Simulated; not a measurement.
# Angle-resolved view of trilayer YCl, part 4 of 4

Aim: the bands that angle-resolved photoemission would see on trilayer YCl, and the vacuum level.

DFT, r2SCAN, plane-wave PAW, default files, scalar-relativistic.

So far, work function, upper face (eV): step 3 (relaxation) 4.75; step 4 (bands by layer) 4.74.

## 5. Before relaxation

The unrelaxed cell shows how much of the result comes from relaxation.

Contents of input.yaml:

```yaml
crystal:
  lattice:
    - [3.7523, 0.0, 0.0]
    - [-1.87615, 3.249587123, 0.0]
    - [0.0, 0.0, 39.499085]
  atoms:
    - { symbol: Cl, position: [0.666666667, 0.333333333, 0.810122184] }
    - { symbol: "Y", position: [0.333333333, 0.666666667, 0.76724026] }
    - { symbol: "Y", position: [0.0, 0.0, 0.697327463] }
    - { symbol: Cl, position: [0.666666667, 0.333333333, 0.65444554] }
    - { symbol: Cl, position: [0.0, 0.0, 0.577838322] }
    - { symbol: "Y", position: [0.666666667, 0.333333333, 0.534956398] }
    - { symbol: "Y", position: [0.333333333, 0.666666667, 0.465043602] }
    - { symbol: Cl, position: [0.0, 0.0, 0.422161678] }
    - { symbol: Cl, position: [0.333333333, 0.666666667, 0.34555446] }
    - { symbol: "Y", position: [0.0, 0.0, 0.302672537] }
    - { symbol: "Y", position: [0.666666667, 0.333333333, 0.23275974] }
    - { symbol: Cl, position: [0.333333333, 0.666666667, 0.189877816] }
kpoints:
  mp_grid: { grid: [12, 12, 1] }
scf:
  occupations: { method: fermi_dirac, width: 0.02 }
  n_extra_bands: 18
hamiltonian:
  xc: r2scan
  pseudopotentials: { kind: paw }
output:
  forces: true
  write_potential: true
  volumetric_format: []
  efg: { contact_densities: true }
  dos:
    projected: true
    de: 0.05
    e_range: [-30, 12]
    method: { smearing: { sigma: 0.12, scheme: gaussian } }
  eigenstates:
    kpoints:
      - [0.33333333, 0.33333333, 0.0]
      - [0.3125, 0.3125, 0.0]
      - [0.29166667, 0.29166667, 0.0]
      - [0.27083333, 0.27083333, 0.0]
      - [0.25, 0.25, 0.0]
      - [0.22916667, 0.22916667, 0.0]
      # [... 30 more points ...]
      - [0.375, 0.25, 0.0]
      - [0.35416667, 0.29166667, 0.0]
    e_range: [-8.0, 6.0]
    unfold:
      supercell_matrix: [[1, 0, 0], [0, 1, 0], [0, 0, 1]]
      layers:
        axis: 3
        edges: [0.08861, 0.267716, 0.422161, 0.577839, 0.732283, 0.911389]
```

Command:

```
$ dft run input.yaml --threads 4 --pin off --max-ram 12288MiB --backend cpu --events-out ev --progress --plain --runs-dir out
```

Numbers of over 12 decimals in the logs are rounded to 6 here.

The log of the run:

```text
[...]
Crystal: 12 atoms, lattice volume = 481.629 Å³
Basis set: ecut = 500 eV, 12145 PW (Γ), exchange–correlation on 120×120×1200 points (64 copies of the dense FFT grid, shifted against one another)
Bands: 72, of which v1, the nominal top of the filled ones, is band 54 counted from 1 (53 counted from 0)
Symmetry: 12 space group operations
[...]
k-points: 19 of 144
[...]
SCF iter   1: F=—  HF=-29679.564818 eV  |F-HF|=—  |Δ(HF+E_count)|=         —  Δρ=4.64e-3  dr2=4.84e-1  dr2_τ=5.46e-2  ethr=1.77e-3  ⟨swp⟩=7.5  Hψ=5934  notcnv=0  defer=60
[...]
SCF iter  17: F=-29679.770464 eV  HF=-29679.770464 eV  |F-HF|=1.34e-8  |Δ(HF+E_count)|=   3.49e-8  Δρ=6.06e-7  dr2=1.87e-8  dr2_τ=8.56e-11  ethr=9.26e-11  ⟨swp⟩=20.4  Hψ=9852  notcnv=0
SCF 1 converged in 17 iterations: F = -29679.770464 eV  dr2 = 1.87e-8
[...]
SCF converged after 17 iterations
Free energy (F): -29679.770464 eV
[...]
Internal energy: -29679.702208 eV  (E = F + TS)
E sigma→0 (E₀):  -29679.736336 eV
Entropy (-TS):   -0.068257 eV (-5.688 meV/atom)
Fermi energy:    3.873664 eV
[...]
--- Forces (eV/Å), atoms counted from 1 ---
  atom   1  Cl     0.00000000    -0.00000000     0.20840831
  atom   2  Y      0.00000000    -0.00000000     0.16952243
  atom   3  Y     -0.00000000     0.00000000    -0.19079260
  atom   4  Cl     0.00000000     0.00000000    -0.14238820
  atom   5  Cl     0.00000000    -0.00000000     0.12884342
  atom   6  Y      0.00000000    -0.00000000     0.20678128
  atom   7  Y      0.00000000     0.00000000    -0.20678128
  atom   8  Cl     0.00000000     0.00000000    -0.12884342
  atom   9  Cl     0.00000000    -0.00000000     0.14238820
  atom  10  Y      0.00000000    -0.00000000     0.19079260
  atom  11  Y     -0.00000000     0.00000000    -0.16952243
  atom  12  Cl     0.00000000     0.00000000    -0.20840831
  max |Σ_I F_I| component: 5.55e-17 eV/Å
[...]
atom   1  Cl V_zz =    -0.536880   η = 0.0000   by run symmetry: allowed
            electrostatic potential = -1771.429271 V   contact ρ = 24060.537600 e/Å³
  atom   2  Y  V_zz =    -3.610705   η = 0.0000   by run symmetry: allowed
            electrostatic potential = -5707.539759 V   contact ρ = 443563.350821 e/Å³
  atom   3  Y  V_zz =    -3.658533   η = 0.0000   by run symmetry: allowed
            electrostatic potential = -5707.543157 V   contact ρ = 443563.317925 e/Å³
  atom   4  Cl V_zz =    -0.496594   η = 0.0000   by run symmetry: allowed
            electrostatic potential = -1771.421909 V   contact ρ = 24060.744689 e/Å³
  atom   5  Cl V_zz =    -0.446933   η = 0.0000   by run symmetry: allowed
            electrostatic potential = -1771.413899 V   contact ρ = 24060.749819 e/Å³
  atom   6  Y  V_zz =    -3.567100   η = 0.0000   by run symmetry: allowed
            electrostatic potential = -5707.540921 V   contact ρ = 443563.290665 e/Å³
  atom   7  Y  V_zz =    -3.567100   η = 0.0000   by run symmetry: allowed
            electrostatic potential = -5707.540921 V   contact ρ = 443563.290665 e/Å³
  atom   8  Cl V_zz =    -0.446933   η = 0.0000   by run symmetry: allowed
            electrostatic potential = -1771.413899 V   contact ρ = 24060.749819 e/Å³
  atom   9  Cl V_zz =    -0.496594   η = 0.0000   by run symmetry: allowed
            electrostatic potential = -1771.421909 V   contact ρ = 24060.744689 e/Å³
  atom  10  Y  V_zz =    -3.658533   η = 0.0000   by run symmetry: allowed
            electrostatic potential = -5707.543157 V   contact ρ = 443563.317925 e/Å³
  atom  11  Y  V_zz =    -3.610705   η = 0.0000   by run symmetry: allowed
            electrostatic potential = -5707.539759 V   contact ρ = 443563.350821 e/Å³
  atom  12  Cl V_zz =    -0.536880   η = 0.0000   by run symmetry: allowed
            electrostatic potential = -1771.429271 V   contact ρ = 24060.537600 e/Å³
--- Band table (eV; the first three rows and the last of 19) ---
  k-point 0: bands = [... 50 lower, 1.9404, 3.7203, 3.8164, 3.9126, 5.8092, 5.8092, 5.8244, 5.8244, ... 14 higher]
  k-point 1: bands = [... 50 lower, 1.9993, 3.7693, 3.8340, 3.8964, 5.5622, 5.5761, 5.5867, 5.8496, ... 14 higher]
  k-point 2: bands = [... 50 lower, 2.1382, 3.8483, 3.8543, 3.8565, 5.0612, 5.0745, 5.0851, 5.9844, ... 14 higher]
  k-point 18: bands = [... 50 lower, 3.4686, 3.8279, 3.8279, 3.8301, 3.8301, 3.8316, 3.8317, 6.5471, ... 14 higher]
```

Wall time 33 s (4 threads of AMD EPYC 9R14 (Zen 4), shared host); peak memory 2.7 GiB.

Numbers from this step:

```
free energy                                    : -29679.7705 eV
energy at zero smearing                        : -29679.7363 eV
smearing term TS                               : 0.06826 eV
Fermi energy                                   : 3.874 eV
share of occupied states in no projected shell : 0.0082 of the occupied states in the window
DOS at the Fermi level                         : 29.95 states/eV/cell
work function, upper face                      : 4.574 eV
work function, lower face                      : 4.574 eV
```

A(k,E), total over k along the path and E. Zero: Fermi level.

Ten even steps from '_' (0.1 eV⁻¹) to '@' (20.7 eV⁻¹), each cell a mean:
```
++++++==--::..::--==++--::::==++++::..__..::::::::::::::==++
____::--==**######++++++**++++++++--::::______________::..__
__________________..==++==++==::__..::::..________..::______
________________..::..________::::______..::::::::__________
______________::..________________::..______________________
________::::::______________________..::::__________________
++++====::::::::::::::::::::::::::::::::--==++++++++++==++++
..::::::__________________________________..::::::::::::::..
________::::..________________________..::..________________
____________..::::..__________..::::::______________________
____________________..::::::::..____________________________
____________________________________________________________
____________________________________________________________
____________________________________________________________
____________________________________________________________
____________..--==++##@@@@@@%%**++==--::::......____________
++++++##%%%%**++****==......::****++==++**%%%%%%%%%%##**++++
####++----++**++--::::::::::::::--++**==::::::::::::--==**##
--==++++==::........::::::::::::......--++++======++==++==--
______________________________________________..____________
____________________________________________________________
____________________________________________________________
```
Columns: k along the path (Å⁻¹) from 0 to 2.64; rows upwards: E (eV) from -7.7 to 3.00.

Peaks of A(k,E) at the labelled points: for each region the eleven nearest the zero at most, each over 6 % of that point's highest, and the highest may be left out; weight and spread sum the levels within three half widths or 0.3 eV, so near peaks share levels. Peaks of the spectral function, the first 40 of 75 rows:

```csv
point,weight on,E (eV),A (1/eV),weight near the peak,rms spread of levels (eV)
K,total,-5.8,20.59,12,0.132
K,total,-5.68,40.22,12,0.132
K,total,-5.54,16.89,10,0.089
K,total,-5.14,17.39,6,0.057
K,total,-5.02,26.66,6,0.057
K,total,-0.4,19.61,3,0.001
K,total,-0.04,38.33,6,0.002
K,total,2.68,18.35,6,0.057
K,total,2.76,22.16,6,0.057
K,top,-5.8,6.459,1.999,0.139
K,top,-5.52,6.535,1.998,0.139
K,top,-5.14,6.354,1.001,0.012
K,top,-0.4,3.277,0.5,0
K,top,-0.04,6.414,1,0.001
K,top,2.76,5.877,0.999,0.023
K,middle,-5.96,4.028,2.211,0.119
K,middle,-5.68,10.01,2.212,0.119
K,middle,-5.02,6.385,1.048,0.011
K,middle,-0.4,6.403,0.985,0
K,middle,-0.04,12.55,1.977,0.001
K,middle,2.68,6.438,1.781,0.069
K,middle,2.8,6.167,1.781,0.069
Γ,total,-4.6,53.26,12,0.04
Γ,total,-2.18,7.58,3,0.099
Γ,total,-2.06,8.291,3,0.099
Γ,total,-1.94,7.52,3,0.099
Γ,total,-0.14,8.178,3,0.078
Γ,total,-0.06,9.136,3,0.078
Γ,total,0.04,8.17,3,0.078
Γ,total,1.96,36.33,9,0.127
Γ,total,2.22,16.69,9,0.127
Γ,total,2.54,35.02,7,0.105
Γ,top,-5.8,5.712,0.914,0.008
Γ,top,-4.6,11.97,2,0.013
Γ,top,-2.16,1.075,0.502,0.086
Γ,top,-2.06,1.833,0.502,0.086
Γ,top,-1.94,1.099,0.502,0.086
Γ,top,-0.14,1.311,0.499,0.068
Γ,top,-0.06,1.927,0.499,0.068
Γ,top,1.96,6.152,1.491,0.128
```

Maxima picked by a test of local sharpness, so broad peaks and shoulders can be missing; peaks within 0.45 eV of a curve's cut are left out. Valence peaks, by row:

```csv
photon energy (eV),binding energy (eV),height (% of the maximum within 13 eV),main shell,its share (%)
21.2,5.1,100,Cl 3p,91.76
21.2,0.1,37.23,Y 4d,92.5
150,23.7,37.09,Y 4p,96.35
150,17.3,39.18,Cl 3s,97.31
150,5.15,100,Cl 3p,96.65
150,0.1,12.76,Y 4d,73.92
1487,23.7,576.6,Y 4p,99.35
1487,17.3,153.1,Cl 3s,95.61
1487,5.1,100,Cl 3p,86.41
1487,0.1,41.31,Y 4d,85.4
8048,23.7,1956,Y 4p,99.28
8048,17.3,689.8,Cl 3s,96.78
8048,5.15,100,Cl 3p,63.09
8048,1.45,46.03,Y 5s,81.98
8048,0.1,45.9,Y 4d,43.39
```

The planar mean, electrostatic potential oscillates, so the rows of the table below give means over windows of 2.37 Å about each position, cut where the curve ends. Its maxima inside the range that stand out by 2 % of the span (Å: eV): 8.2: -4.14, 10.5: 1.10, 12.9: -4.07, 15.1: 4.19, 17.4: -4.07, 19.7: 1.12, 22.1: -4.07, 24.4: 4.19, 26.6: -4.07, 29.0: 1.10, 31.3: -4.14. Its minima: 7.6: -6.57, 9.2: -12.4, 12.0: -12.5, 13.6: -6.59, 16.7: -6.56, 18.3: -12.4, 21.2: -12.4, 22.8: -6.56, 25.9: -6.59, 27.5: -12.5, 30.3: -12.4, 31.9: -6.57.

From the Fermi level. The planar mean, electrostatic potential by z; means over each step:

z (Å), planar mean, electrostatic potential (eV) and a bar from the least value:
```
     1.19        4.6 ##############################
     3.56        4.6 ##############################
     5.93        3.4 ###########################
     8.29       -7.5 #
    10.67       -4.0 ##########
    13.04       -6.8 ###
    15.41        1.5 #######################
    17.77       -8.0 
    20.14       -4.5 ########
    22.52       -5.1 #######
    24.89        0.5 ####################
    27.25       -7.7 #
    29.62       -5.3 ######
    32.00       -3.3 ###########
    34.37        4.5 ##############################
    36.74        4.6 ##############################
    39.11        4.6 ##############################
```

Spectra as before, but with a recipe of its own (widths, and in some runs the light), which changes peak heights and what is resolved: Gaussian 0.3 eV, Lorentzian 0.2 eV plus 0.03 times the binding energy, linear light, analyser at 30°, emission 45° from the normal, Fermi edge at 77 K; some photon energies differ too.

Levels are drawn here with a half width of 0.05 eV, so heights of A(k,E) don't compare between steps with other widths.

The two runs compared:

```csv
quantity,this run,base run,difference
"work function, upper face (eV)",4.5735,4.7396,-0.166
"work function, lower face (eV)",4.5735,4.7396,-0.166
DOS at the Fermi level (states/eV/cell),29.952,27.314,2.64
```

One result that differs is the work function, upper face, 4.57 eV against 4.74 eV.

## 6. Summary of results

```yaml
work_function: 4.74 eV
y_4d_centre_of_the_filled_part_above_minus_10_ev_from_the_plotted_curve_middle: -2.24 eV
y_4d_centre_of_the_filled_part_above_minus_10_ev_from_the_plotted_curve_layer_3: -2.23 eV
```

The Fermi level of trilayer YCl lies 4.74 eV below the vacuum. At 21.2 eV the valence spectrum has its highest listed peaks within 10.8 eV at 0.1 eV (Y 4d), 5.0 eV (Cl 3p) and 5.8 eV (Cl 3p). At 1486.7 eV the valence spectrum has its highest listed peaks within 13 eV at 0.1 eV (Y 4d), 5.0 eV (Cl 3p) and 5.8 eV (Cl 3p), and the deeper Y 4p line at 23.8 eV is higher still (without the spin–orbit splitting that a measurement shows). The shell named is the one with most of the intensity, cross sections included, not always the one with most states there. With the starting cell and positions, the work function moves from 4.74 to 4.57 eV.

[Logs are printed without paths, hosts, clocks, repeated set-up lines and the standing remarks that a program may print on its own settings, such as how far it seeks lower states.]

[Hosts, paths, dates, database ids (printed as entryN), source tags and the programs' standing remarks are cut or masked in the printed files.]

[Maps of the electrostatic potential energy from the program leave out the sawtooth potential of an applied field or a dipole correction, so their vacuum need not be flat; work functions include it.]
